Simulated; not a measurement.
# SnSb (Fm-3m): phonons and vibrational spectra

Task: relax SnSb (Fm-3m), then find its harmonic phonons.

Method: DFT PBEsol, scalar-relativistic, plane waves, PAW; PAW set soft_1.

This is a report of a sequence of runs, with most program output left out.

## (1) The starting structure

Symmetry: Fm-3m, No. 225, cubic system. Conventional cell: a = 6.130 Å, b = 6.130 Å, c = 6.130 Å, α = 90.00°, β = 90.00°, γ = 90.00°. Nearest to Sn lie 6 Sb at 3.06 Å. Nearest to Sb lie 6 Sn at 3.06 Å. Farther neighbours are not listed.

## (2) Relaxation

The cell and atoms are relaxed, since residual forces and stress would shift the frequencies.

Contents of input.yaml:

```yaml
crystal:
  lattice:
    - [0.0, 3.065, 3.065]
    - [3.065, 0.0, 3.065]
    - [3.065, 3.065, 0.0]
  atoms:
    - { symbol: Sn, position: [0.0, 0.0, 0.0] }
    - { symbol: Sb, position: [0.5, 0.5, 0.5] }
kpoints:
  mp_grid: { grid: [12, 12, 12] }
hamiltonian:
  xc: pbesol
  pseudopotentials: { kind: paw, paw: { folder: soft_1 }, xc_functional: pbe }
scf:
  occupations: { method: gaussian, width: 0.1 }
output:
  forces: true
  stress: true
  eigenvalues: true
  write_density: true
  write_potential: true
  elf: true
  volumetric_format: npy
relax:
  adjacent_minimum: "off"
  f_tol: 0.005
  max_steps: 80
  cell: { stress_tol: 0.05 }
```

Command:

```sh
$ dft run input.yaml --threads 4 --pin off --max-ram 10240MiB --backend cpu --events-out ev --progress --plain --runs-dir out
```

Run time: 3.9 s. Hardware: 4 threads of Arm Neoverse V2, shared host; peak memory 0.41 GiB; 14 s of CPU time.

Step by step:

| step | energy less that of the first step (eV) | largest force component (eV/Å) | pressure (GPa) | volume (Å³) |
| --- | --- | --- | --- | --- |
| 1 | 0.0000 | 0.0000 | -1.21 | 57.59 |
| 2 | -0.0030 | 0.0000 | 0.81 | 55.63 |
| 3 | -0.0048 | 0.0000 | -0.03 | 56.40 |
| 4* | -0.0047 | 0.0000 | -0.03 | 56.40 |

Relaxation steps marked * repeat the geometry before them on a plane-wave basis chosen anew for their cell, so energy and pressure can jump there.

The run keeps the 48 symmetry operations that it works with, so distortions that break them were not tested.

| conventional cell, symmetrised | before | after | change |
| --- | --- | --- | --- |
| a (Å) | 6.130 | 6.087 | -0.7 % |
| b (Å) | 6.130 | 6.087 | -0.7 % |
| c (Å) | 6.130 | 6.087 | -0.7 % |
| volume (Å³/atom) | 28.79 | 28.20 | -2.1 % |

Final coordinates:

```
Sn Sb
1.0
     0.00000    3.04374    3.04374
     3.04374    0.00000    3.04374
     3.04374    3.04374    0.00000
Sn Sb
1 1
Direct
  0.00000 0.00000 0.00000
  0.50000 0.50000 0.50000
```

This step gave:

* pressure: -0.03342 GPa
* volume per atom: 28.20 Å³
* gap on the k-mesh: 0 eV

ELF in the ac plane of the conventional cell at fractional y = 0.000, with atoms of Sn and Sb within 0.2 Å of it. It is the smooth field of the valence electrons, not physical close to the nuclei.

Values, 9 rows by 16 columns, each cell a mean:
```
0.07 0.17 0.31 0.40 0.51 0.47 0.32 0.16 0.13 0.24 0.42 0.52 0.45 0.34 0.24 0.10
0.37 0.36 0.32 0.24 0.26 0.39 0.47 0.48 0.48 0.49 0.45 0.31 0.23 0.29 0.35 0.37
0.52 0.50 0.40 0.25 0.18 0.27 0.38 0.42 0.43 0.40 0.32 0.20 0.19 0.34 0.47 0.52
0.21 0.30 0.44 0.49 0.41 0.34 0.28 0.17 0.14 0.22 0.32 0.37 0.46 0.48 0.37 0.24
0.06 0.15 0.38 0.54 0.48 0.34 0.18 0.02 0.01 0.09 0.29 0.41 0.55 0.47 0.25 0.07
0.31 0.38 0.46 0.45 0.35 0.33 0.30 0.24 0.22 0.28 0.33 0.34 0.40 0.47 0.42 0.33
0.52 0.49 0.36 0.20 0.15 0.26 0.41 0.48 0.49 0.45 0.33 0.19 0.16 0.29 0.44 0.51
0.30 0.32 0.32 0.29 0.33 0.44 0.46 0.42 0.41 0.44 0.46 0.38 0.29 0.32 0.33 0.31
0.03 0.12 0.29 0.41 0.53 0.47 0.28 0.10 0.08 0.18 0.39 0.53 0.47 0.34 0.21 0.05
```
Columns run along a (6.1 Å), rows up along c (6.1 Å), edges of the conventional cell, whose origin can differ from the input's. Atoms in or near the plane, at fractional coordinates: Sn at (0.00, 0.00), Sn at (0.50, 0.50), Sb at (0.50, 0.00), Sb at (0.00, 0.50).

Valence density in the ac plane of the conventional cell at fractional y = 0.000, with atoms of Sn and Sb within 0.2 Å of it. It is the smooth field of the valence electrons, not physical close to the nuclei.

Ten even steps from '_' (0 e/Å³) to '@' (14 e/Å³), each cell a mean:
```
**--__________--%%**..________..++
::..__________..::..____________..
__________________________________
__________________________________
__________________________________
__________________________________
::..__________..::..____________..
##--__________--**++..________..**
@@==________..==%%**::________::%%
==::__________::==--..________..--
________________..________________
__________________________________
__________________________________
__________________________________
__________________________________
==::__________::==--..________..--
%%==__________==@@##::________::**
```
Columns run along a (6.1 Å), rows up along c (6.1 Å), edges of the conventional cell, whose origin can differ from the input's. Atoms in or near the plane, at fractional coordinates: Sn at (0.00, 0.00), Sn at (0.50, 0.50), Sb at (0.50, 0.00), Sb at (0.00, 0.50).

Electrostatic potential energy in the ac plane of the conventional cell at fractional y = 0.000, with atoms of Sn and Sb within 0.2 Å of it. With pseudopotentials it is smooth inside the atoms' cores, unlike the true potential.

Ten even steps from '_' (-30 eV) to '@' (13 eV), each cell a mean:
```
@@++--##@@##::______..++%%%%++--%%
--::++%%@@%%++..__..--##@@@@##----
++**%%@@@@@@%%**++++##@@@@@@@@##++
%%%%@@@@@@@@@@%%%%%%@@@@@@@@@@@@%%
%%@@@@@@@@@@@@@@%%%%@@@@@@@@@@@@%%
++**%%@@@@@@%%**++++##@@@@@@@@##++
__::++%%@@%%++::----==##@@@@##--..
____--##@@##--++@@%%--++%%%%++..__
____::##%%##--##@@@@--++%%%%++____
____==%%@@%%==--##++::**@@%%**..__
::==##@@@@@@##==----++%%@@@@%%++::
##%%@@@@@@@@@@%%####%%@@@@@@@@%%##
%%@@@@@@@@@@@@@@%%@@@@@@@@@@@@@@@@
##%%@@@@@@@@@@%%####%%@@@@@@@@%%##
--==##@@@@@@##==::--++%%@@@@%%++--
**--==%%@@%%==______::**@@%%**::++
@@**--##%%##::________++%%%%++--@@
```
Columns run along a (6.1 Å; values clipped at the 3rd and 97th percentile), rows up along c (6.1 Å), edges of the conventional cell, whose origin can differ from the input's. Atoms in or near the plane, at fractional coordinates: Sn at (0.00, 0.00), Sn at (0.50, 0.50), Sb at (0.50, 0.00), Sb at (0.00, 0.50).

In this step the volume went from 28.79 to 28.20 Å³/atom.

## (3) Relaxing to small forces for the phonons

Phonons need a cell at rest on their own settings, so the relaxation is repeated with tight tolerances on forces and stress, using the mesh and the filling of the phonon run that follows.

input.yaml, the sections that differ from step 2:

```yaml
crystal:
  lattice:
    - [0.0, 3.0437414687, 3.0437414687]
    - [3.0437414687, 0.0, 3.0437414687]
    - [3.0437414687, 3.0437414687, 0.0]
  atoms:
    - { symbol: Sn, position: [0.0, 0.0, 0.0] }
    - { symbol: Sb, position: [0.5, 0.5, 0.5] }
scf:
  occupations: { method: methfessel_paxton, width: 0.2 }
output:
  forces: true
  stress: true
  eigenvalues: true
relax:
  adjacent_minimum: "off"
  f_tol: 0.001
  max_steps: 60
  cell: { stress_tol: 0.01 }
# kpoints, hamiltonian: as in step 2
```

Wall time 3.5 s (4 threads); peak memory 0.4 GiB.

Little changed from the start: no atom moved by 0.005 Å and no cell edge by 0.1 %.

This step gave:

```
pressure        : -4.47e-5 GPa
volume per atom : 28.18 Å³
```

The forces vanish by symmetry and the pressure is 0.000 GPa, within the tolerances set. The cell now holds 28.18 Å³/atom.

## (4) Zone-centre response

The zone centre comes first: it holds the modes that light can see, as far as symmetry allows. No field response is asked, since the mesh shows no gap.

input.yaml, the sections that differ from step 3:

```yaml
crystal:
  lattice:
    - [0.0, 3.043073962, 3.043073962]
    - [3.043073962, 0.0, 3.043073962]
    - [3.043073962, 3.043073962, 0.0]
  atoms:
    - { symbol: Sn, position: [0.0, 0.0, 0.0] }
    - { symbol: Sb, position: [0.5, 0.5, 0.5] }
output:
  eigenvalues: true
phonons:
  method: dfpt
# kpoints, hamiltonian, scf: as in step 3
# relax: removed
```

The job ended after 9.9 s (4 threads; peak memory 0.77 GiB).

This step gave:

```yaml
sum_rule_residual_before_enforcement: 5.82e-5 eV/Å²
point_group: m-3m
highest_optical_mode_at_the_zone_centre_no_lo_to_term: 79.62 cm⁻¹
lowest_optical_zone_centre_mode: 79.62 cm⁻¹
```

Patterns of degenerate modes are one choice out of their space. The modes at Γ (shares of kinetic energy by element, %):

| mode | frequency (cm⁻¹) | symmetry | Sn % | Sb % |
| --- | --- | --- | --- | --- |
| 1 | 0.0 | acoustic | 49 | 51 |
| 2 | 0.0 | acoustic | 49 | 51 |
| 3 | 0.0 | acoustic | 49 | 51 |
| 4 | 79.6 | T1u | 51 | 49 |
| 5 | 79.6 | T1u | 51 | 49 |
| 6 | 79.6 | T1u | 51 | 49 |

Displacements in mode 5 (79.6 cm⁻¹), the largest set to 1:
```
Sn1  1.00  0.00  0.00
Sb2 -0.97  0.00  0.00
```

Before it was imposed, the acoustic sum rule was missed by 5.8e-5 eV/Å². Small misses are needed for a sound result but don't prove that mesh and cutoff are converged. The lowest optical mode is real, 79.6 cm⁻¹.

## (5) The dispersion

Stability and thermal properties need the whole zone. Linear response on a 4×4×4 q mesh gives force constants as far as a supercell of that size would.

input.yaml, as its differences from that of step 4:

```diff
@@ -19 +19,8 @@
   method: dfpt
+  qmesh: [4, 4, 4]
+  temperatures: { t_max: 1000, t_step: 50 }
+  qpath:
+    path:
+      - [[0.0, 0.0, 0.0], [0.5, 0.0, 0.5], [0.625, 0.25, 0.625]]
+      - [[0.375, 0.375, 0.75], [0.0, 0.0, 0.0], [0.5, 0.5, 0.5], [0.5, 0.25, 0.75], [0.5, 0.0, 0.5]]
+    npoints: 10
```

Elapsed: 4.7 min, on 4 threads; peak memory 4.2 GiB.

This step gave:

- sum-rule residual before enforcement: 6.23e-5 eV/Å²
- lowest frequency on the path: 0 cm⁻¹
- highest frequency on the path or at a solved wavevector: 130 cm⁻¹
- mean frequency: 88.4 cm⁻¹
- Debye temperature (second moment): 172 K
- logarithmic mean frequency: 82.4 cm⁻¹
- lowest mode on the q mesh (acoustic modes at Γ apart): 23.93 cm⁻¹
- zero-point energy per atom: 16.43 meV
- heat capacity at 300 K: 24.54 J/(mol atoms K)
- vibrational entropy at 300 K: 48.31 J/(mol atoms K)

Frequencies (cm⁻¹) solved at each irreducible wavevector; negative means imaginary. Frequencies by wavevector, by row:

| q in reciprocal lattice units | star | mode 1 | mode 2 | mode 3 | mode 4 | mode 5 | mode 6 |
| --- | --- | --- | --- | --- | --- | --- | --- |
| 0 0 0 | 1 | 0 | 0 | 0 | 79.6 | 79.6 | 79.6 |
| 0 0 0.25 | 8 | 58.8 | 58.8 | 73.8 | 95.1 | 95.1 | 112.9 |
| 0 0 -0.5 | 4 | 101.8 | 101.8 | 102.7 | 102.7 | 116.9 | 130 |
| 0 0.25 0.25 | 6 | 27 | 27 | 90 | 90 | 104 | 110.3 |
| 0 0.25 -0.5 | 24 | 62.4 | 67.2 | 74.6 | 111.6 | 115.2 | 119.9 |
| 0 0.25 -0.25 | 12 | 40.4 | 97.7 | 104.8 | 107.3 | 109 | 114.7 |
| 0 -0.5 -0.5 | 3 | 23.9 | 23.9 | 36 | 92.3 | 92.3 | 126.5 |
| 0.25 -0.5 -0.25 | 6 | 38 | 38 | 101 | 101.1 | 115 | 115 |

Interpolated from a 4×4×4 q mesh. The phonon branches at the labelled points (cm⁻¹):

| point | branch 1 | branch 2 | branch 3 | branch 4 | branch 5 | branch 6 |
| --- | --- | --- | --- | --- | --- | --- |
| Γ | 0 | 0 | 0 | 80 | 80 | 80 |
| halfway | 27 | 27 | 90 | 90 | 104 | 110 |
| X | 24 | 24 | 36 | 92 | 92 | 126 |
| halfway | 34 | 38 | 42 | 100 | 100 | 124 |
| U | 31 | 64 | 71 | 111 | 112 | 119 |
| jump to K | 31 | 64 | 71 | 111 | 112 | 119 |
| halfway | 40 | 79 | 92 | 94 | 104 | 117 |
| Γ | 0 | 0 | 0 | 80 | 80 | 80 |
| halfway | 59 | 59 | 74 | 95 | 95 | 113 |
| L | 102 | 102 | 103 | 103 | 117 | 130 |
| halfway | 68 | 72 | 106 | 107 | 119 | 120 |
| W | 38 | 38 | 101 | 101 | 115 | 115 |
| halfway | 34 | 35 | 60 | 103 | 105 | 122 |
| X | 24 | 24 | 36 | 92 | 92 | 126 |

Tetrahedra on a 20×20×20 mesh, mean over bins of 2 cm-1. Interpolated from a 4×4×4 q mesh. Table of phonon density of states by wavenumber; read off at these points:

wavenumber (cm⁻¹), phonon density of states (1/cm⁻¹/cell) and a bar:
```
      1.0      0.000 
      5.0      0.000 
      9.0      0.000 
     15.0      0.001 
     19.0      0.002 
     23.0      0.004 #
     27.0      0.015 ##
     33.0      0.030 #####
     37.0      0.050 ########
     39.0      0.060 ##########
     41.0      0.055 #########
     45.0      0.041 #######
     51.0      0.035 ######
     55.0      0.033 ######
     59.0      0.032 #####
     63.0      0.032 #####
     69.0      0.032 #####
     73.0      0.032 #####
     77.0      0.033 ######
     81.0      0.046 ########
     87.0      0.050 ########
     91.0      0.056 ##########
     95.0      0.074 #############
     99.0      0.096 ################
    103.0      0.122 #####################
    105.0      0.099 #################
    109.0      0.145 ########################
    113.0      0.109 ##################
    117.0      0.133 ######################
    119.0      0.177 ##############################
    123.0      0.041 #######
    127.0      0.011 ##
    131.0      0.000
```

The partial phonon density of states has structure finer than the step of the table below, so its rows give means over 5 cm⁻¹, whole bins alone (the curve runs from -10 to 144 cm⁻¹). Peaks (cm⁻¹: height): Sb 38.4: 0.0219, 56.8: 0.0204, 110.0: 0.0717, 117.8: 0.0705; Sn 38.4: 0.0303, 56.8: 0.0261, 68.4: 0.0235, 117.8: 0.0644.

Phonopy on the run's constants, 17x17x17 mesh, Gaussian sigma 2.0 cm-1. Interpolated from a 4×4×4 q mesh. Partial phonon density of states against wavenumber; means over each step; values in 1/cm⁻¹/cell:

| wavenumber (cm⁻¹) | Sb | Sn |
| --- | --- | --- |
| -5 | 7.5e-6 | 7.5e-6 |
| 0 | 4.7e-5 | 4.7e-5 |
| 5 | 2.0e-5 | 2.0e-5 |
| 10 | 2.4e-4 | 2.3e-4 |
| 15 | 6.3e-4 | 5.8e-4 |
| 20 | 0.00163 | 0.00163 |
| 25 | 0.00517 | 0.00608 |
| 30 | 0.00991 | 0.0121 |
| 35 | 0.0185 | 0.0247 |
| 40 | 0.0205 | 0.0280 |
| 45 | 0.0195 | 0.0258 |
| 50 | 0.0130 | 0.0164 |
| 55 | 0.0166 | 0.0209 |
| 60 | 0.0145 | 0.0173 |
| 65 | 0.0128 | 0.0155 |
| 70 | 0.0171 | 0.0198 |
| 75 | 0.0133 | 0.0151 |
| 80 | 0.0216 | 0.0243 |
| 85 | 0.0223 | 0.0241 |
| 90 | 0.0273 | 0.0282 |
| 95 | 0.0385 | 0.0353 |
| 100 | 0.0563 | 0.0433 |
| 105 | 0.0662 | 0.0498 |
| 110 | 0.0698 | 0.0578 |
| 115 | 0.0638 | 0.0584 |
| 120 | 0.0565 | 0.0521 |
| 125 | 0.0132 | 0.0183 |
| 130 | 0.00103 | 0.00418 |
| 135 | 1.4e-5 | 1.4e-4 |
| 140 | 0 | 0 |

Second derivatives of the energy by pair, one row for each kind of neighbour of each atom listed. Each entry sums the pair over the periodic images of the supercell that the q mesh stands for, and in a polar crystal it holds the long-range dipole part too. Force constants by pair, by row:

| atom | neighbour | distance (Å) | third of the trace (eV/Å²) | along the pair's line (eV/Å²) |
| --- | --- | --- | --- | --- |
| Sn1 | itself | 0 | 3.632 | – |
| Sn1 | Sb | 3.043 | -0.3137 | -1.137 |
| Sn1 | Sn | 4.304 | -0.0444 | -0.2733 |
| Sn1 | Sb | 5.271 | -0.0033 | -0.0091 |
| Sn1 | Sn | 6.086 | -0.2905 | -0.7189 |
| Sn1 | Sb | 6.805 | 0.0279 | 0.0657 |
| Sn1 | Sn | 7.454 | 0.0016 | -0.0124 |
| Sb2 | itself | 0 | 3.984 | – |
| Sb2 | Sn | 3.043 | -0.3137 | -1.137 |
| Sb2 | Sb | 4.304 | -0.1369 | -0.3083 |
| Sb2 | Sn | 5.271 | -0.0033 | -0.0091 |
| Sb2 | Sb | 6.086 | -0.2109 | -0.5022 |
| Sb2 | Sn | 6.805 | 0.0279 | 0.0657 |
| Sb2 | Sb | 7.454 | 0.0026 | -0.0062 |

Harmonic thermodynamic functions per atom, from the density of states. Interpolated from a 4×4×4 q mesh. Thermodynamic functions, by row:

| T (K) | F_vib (meV/atom) | S (J/mol-atom/K) | C_V (J/mol-atom/K) |
| --- | --- | --- | --- |
| 0 | 16.43 | 0 | 0 |
| 50 | 14.74 | 9.495 | 14.91 |
| 100 | 6.27 | 22.46 | 21.62 |
| 200 | -26.1 | 38.45 | 24.04 |
| 300 | -71.39 | 48.31 | 24.54 |
| 400 | -125.3 | 55.4 | 24.71 |
| 500 | -185.7 | 60.92 | 24.79 |
| 600 | -251.3 | 65.45 | 24.84 |
| 700 | -321.1 | 69.28 | 24.87 |
| 800 | -394.7 | 72.6 | 24.88 |
| 900 | -471.5 | 75.53 | 24.9 |
| 1000 | -551.1 | 78.16 | 24.91 |

Harmonic mean-square displacement, third of the trace. Interpolated from a 4×4×4 q mesh. Mean square displacements, by row:

| T (K) | Sn1 U_eq (Å²) | Sb2 U_eq (Å²) |
| --- | --- | --- |
| 0 | 0.00196 | 0.00179 |
| 100 | 0.00517 | 0.00447 |
| 300 | 0.01462 | 0.01255 |
| 600 | 0.02907 | 0.02494 |

Symmetry leaves 8 wavevectors to solve. The lowest mode among them, the acoustic zeros apart, lies at q = (0, -0.5, -0.5) and is real, 23.9 cm⁻¹.

## (6) Another isotope, element Sb, natural mass 121.76 amu

An isotope changes the mass and not the force constants, so no new electronic calculation is needed; the shifts show which modes move this element.

The same force constants with the mass of Sb changed from 121.760 to 122.904 u (phonopy, no LO-TO term). Both lists are sorted by frequency; levels can cross, so a row need not hold one and the same mode. Modes under 3 cm⁻¹ are left out. Isotope shifts, by row:

| q | rank | natural mass (cm⁻¹) | changed mass (cm⁻¹) |
| --- | --- | --- | --- |
| 0 0 0 | 4 | 79.62 | 79.44 |
| 0 0 0 | 5 | 79.62 | 79.44 |
| 0 0 0 | 6 | 79.62 | 79.44 |
| 0 0 0.25 | 1 | 58.75 | 58.6 |
| 0 0 0.25 | 2 | 58.75 | 58.6 |
| 0 0 0.25 | 3 | 73.85 | 73.62 |
| 0 0 0.25 | 4 | 95.13 | 94.94 |
| 0 0 0.25 | 5 | 95.13 | 94.94 |
| 0 0 0.25 | 6 | 112.9 | 112.8 |
| 0 0 -0.5 | 1 | 101.8 | 101.3 |
| 0 0 -0.5 | 2 | 101.8 | 101.3 |
| 0 0 -0.5 | 3 | 102.7 | 102.7 |
| 0 0 -0.5 | 4 | 102.7 | 102.7 |
| 0 0 -0.5 | 5 | 116.9 | 116.3 |
| 0 0 -0.5 | 6 | 130 | 130 |
| 0 0.25 0.25 | 1 | 26.99 | 26.93 |
| 0 0.25 0.25 | 2 | 26.99 | 26.93 |
| 0 0.25 0.25 | 3 | 89.97 | 89.74 |
| 0 0.25 0.25 | 4 | 89.97 | 89.74 |
| 0 0.25 0.25 | 5 | 104 | 103.8 |
| 0 0.25 0.25 | 6 | 110.3 | 110 |

A mode of this element alone would shift by -0.47 %. The highest zone-centre frequency without the field goes from 79.6 to 79.4 cm⁻¹ (-0.2 %). The product of the frequency ratios over all optical modes at Γ is 0.993; the product rule, (m/m′)^(3k/2) (M′/M)^(3/2) with k = 1 such atoms and M the mass of the cell, gives 0.993.

## (7) Isotope substitution, element Sn, natural mass 118.71 amu

The same for Sn, from 118.71 to 123.91 u.

The same force constants with the mass of Sn changed from 118.710 to 123.905 u (phonopy, no LO-TO term). Both lists are sorted by frequency; levels can cross, so a row need not hold one and the same mode. Modes under 3 cm⁻¹ are left out. Isotope shifts, by row:

| q | rank | natural mass (cm⁻¹) | changed mass (cm⁻¹) |
| --- | --- | --- | --- |
| 0 0 0 | 4 | 79.62 | 78.77 |
| 0 0 0 | 5 | 79.62 | 78.77 |
| 0 0 0 | 6 | 79.62 | 78.77 |
| 0 0 0.25 | 1 | 58.75 | 58.18 |
| 0 0 0.25 | 2 | 58.75 | 58.18 |
| 0 0 0.25 | 3 | 73.85 | 73.32 |
| 0 0 0.25 | 4 | 95.13 | 94.04 |
| 0 0 0.25 | 5 | 95.13 | 94.04 |
| 0 0 0.25 | 6 | 112.9 | 111.3 |
| 0 0 -0.5 | 1 | 101.8 | 100.6 |
| 0 0 -0.5 | 2 | 101.8 | 100.6 |
| 0 0 -0.5 | 3 | 102.7 | 101.8 |
| 0 0 -0.5 | 4 | 102.7 | 101.8 |
| 0 0 -0.5 | 5 | 116.9 | 116.9 |
| 0 0 -0.5 | 6 | 130 | 127.2 |
| 0 0.25 0.25 | 1 | 26.99 | 26.67 |
| 0 0.25 0.25 | 2 | 26.99 | 26.67 |
| 0 0.25 0.25 | 3 | 89.97 | 89.12 |
| 0 0.25 0.25 | 4 | 89.97 | 89.12 |
| 0 0.25 0.25 | 5 | 104 | 102.5 |
| 0 0.25 0.25 | 6 | 110.3 | 109.6 |

A mode of this element alone would shift by -2.12 %. The highest zone-centre frequency without the field goes from 79.6 to 78.8 cm⁻¹ (-1.1 %). The product of the frequency ratios over all optical modes at Γ is 0.968; the product rule, (m/m′)^(3k/2) (M′/M)^(3/2) with k = 1 such atoms and M the mass of the cell, gives 0.968.

## (8) What came out

```yaml
space_group_after_relaxation_within_0p01_a: Fm-3m
volume_per_atom: 28.2 Å³
electronic_character: no gap on this mesh
highest_optical_mode_at_the_zone_centre_no_lo_to_term: 79.6 cm⁻¹
lowest_optical_zone_centre_mode: 79.6 cm⁻¹
lowest_mode_on_the_q_mesh_acoustic_modes_at_gamma_apart: 23.9 cm⁻¹
highest_frequency_on_the_path_or_at_a_solved_wavevector: 130 cm⁻¹
zero_point_energy_per_atom: 16.4 meV
heat_capacity_at_300_k: 24.5 J/(mol atoms K)
vibrational_entropy_at_300_k: 48.3 J/(mol atoms K)
debye_temperature_second_moment: 172 K
imaginary_modes_on_the_4x4x4_q_mesh: none
```

**Reading.** The structure is a minimum as far as tested: no mode is imaginary at the 8 irreducible wavevectors of the 4×4×4 mesh, and the softest away from the acoustic zeros lies at 24 cm⁻¹. The optical modes at Γ form one degenerate level at 80 cm⁻¹. With no gap, or one that is small against the smearing, the frequencies hang on the k mesh and the smearing, most of all near Kohn anomalies. The phonon runs are without spin polarisation, although the cell has an odd electron count. Spin-orbit coupling is left out, which can matter for the heavy elements here. The PAW files were made for PBE and serve the other functionals too. A phonon run warned that its eigensolver left some bands unconverged in a pass. These are harmonic frequencies at zero temperature: anharmonic shifts, linewidths and thermal expansion are left out.

[Logs are printed without paths, hosts, clocks, repeated set-up lines and the standing remarks that a program may print on its own settings, such as how far it seeks lower states.]

[Hosts, paths, dates, database ids (printed as entryN), source tags and the programs' standing remarks are cut or masked in the printed files.]
